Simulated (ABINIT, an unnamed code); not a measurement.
## Ag (Silver): heat capacity C_V against temperature, fitted and tested on a withheld row

System: Ag (Silver), 1 Ag in the cell, space group Fm-3m. Cell as run: a = 2.933, b = 2.933, c = 2.933 Å, angles 60.0, 60.0, 60.0°, 1 atoms.

Method: DFT PBE, scalar-relativistic, plane waves, PseudoDojo norm-conserving pseudopotentials (ABINIT 10.8.3). Settings shared by all rows: cutoff 37 Ha, 16×16×16 k-mesh, nonlocal form Legendre, Gaussian occupations, smearing width 0.01 Ha, 4×4×4 q-mesh, DOS mesh 19×19×19. These meshes don't fix the electron-phonon coupling of Ag (Silver): λ on the q mesh runs from 0.13 to 0.15 with the way of summing, weak coupling throughout. The base run prints -1.8 GPa, mostly the error of a finite basis; the relaxation, with a smoothed and higher cutoff, had brought the cell to rest. An error of this size shows a cutoff that is short for these files. λ is 0.13 by tetrahedra on the dense mesh and 0.14 by the unnamed code's sums without a broadening; neither is converged in the meshes. These are harmonic frequencies at zero temperature: anharmonic shifts and linewidths and thermal expansion are left out. The cutoff lies under the value recommended for these files.

Harmonic thermodynamic functions per atom, summed over the density of states scaled to three modes an atom; melting is ignored.

The table, with one value held back:

| temperature (K) | heat capacity C_V (J/mol-atom/K) |
| --- | --- |
| 0 | 0.00 |
| 50 | 13.01 |
| 100 | 20.71 |
| 200 | 23.76 |
| 300 | 24.41 |
| 400 | 24.64 |
| 500 | ? |
| 600 | 24.81 |
| 700 | 24.84 |
| 800 | 24.87 |
| 900 | 24.88 |
| 1000 | 24.89 |

**Question.** Choose a law, fit it, and give the withheld heat capacity C_V (temperature = 500 K).

**Law.** At high temperature the harmonic heat capacity approaches 3R as C_V = 3R (1 − Θ²/20T² + b/T⁴), a parabola in 1/T², with Θ the second-moment Debye temperature. Only rows above 0.85 × 3R are used. In symbols, C_V = c0 + c1 w + c2 w², w = 10⁴/T², with heat capacity C_V in J/mol-atom/K.

**Fit.** Least squares on 8 rows gives c0 = 24.9407, c1 = -4.8186 and c2 = 0.38248.

| temperature (K) | w | computed | fit | computed − fit |
| --- | --- | --- | --- | --- |
| 200 | 0.25 | 23.76 | 23.760 | 0.000 |
| 300 | 0.11111 | 24.41 | 24.410 | 0.000 |
| 400 | 0.0625 | 24.64 | 24.641 | -0.001 |
| 600 | 0.027778 | 24.81 | 24.807 | 0.003 |
| 700 | 0.020408 | 24.84 | 24.843 | -0.003 |
| 800 | 0.015625 | 24.87 | 24.866 | 0.004 |
| 900 | 0.012346 | 24.88 | 24.881 | -0.001 |
| 1000 | 0.01 | 24.89 | 24.893 | -0.003 |

The intercept, 24.94, stands against 3R = 24.94 J/(mol K). From the linear term, Θ = √(−20 × 10⁴ c1 / c0) = 197 K.

**Prediction.** At temperature = 500 K, w = 0.04, so the law predicts 24.749 J/mol-atom/K. The computed value is 24.75 J/mol-atom/K, within one unit of its last digit of the prediction. The row lies between fitted rows, so this is an interpolation. The miss is of the size of the rounding of the printed values.

Wall times in the study that this comes from, which may hold more runs than are used here (ABINIT, PBE, Ag, 1 atom, k-mesh 16×16×16, cutoff 37 Ha), on shared hosts:

| run | q-mesh | hardware | wall time |
| --- | --- | --- | --- |
| single point | – | 16 MPI ranks of Arm Neoverse V2 | 5.8 s |
| phonons by linear response | 4×4×4 | 16 MPI ranks of Arm Neoverse V2 | 19 min |
| phonon density of states | 4×4×4 | 1 thread of Arm Neoverse V2 | 0.67 s |

Each time is that of one step. Some steps read the files of earlier runs, which need not all be listed here.

[Hosts, paths, dates, database ids (printed as entryN), source tags and the programs' standing remarks are cut or masked in the printed files.]
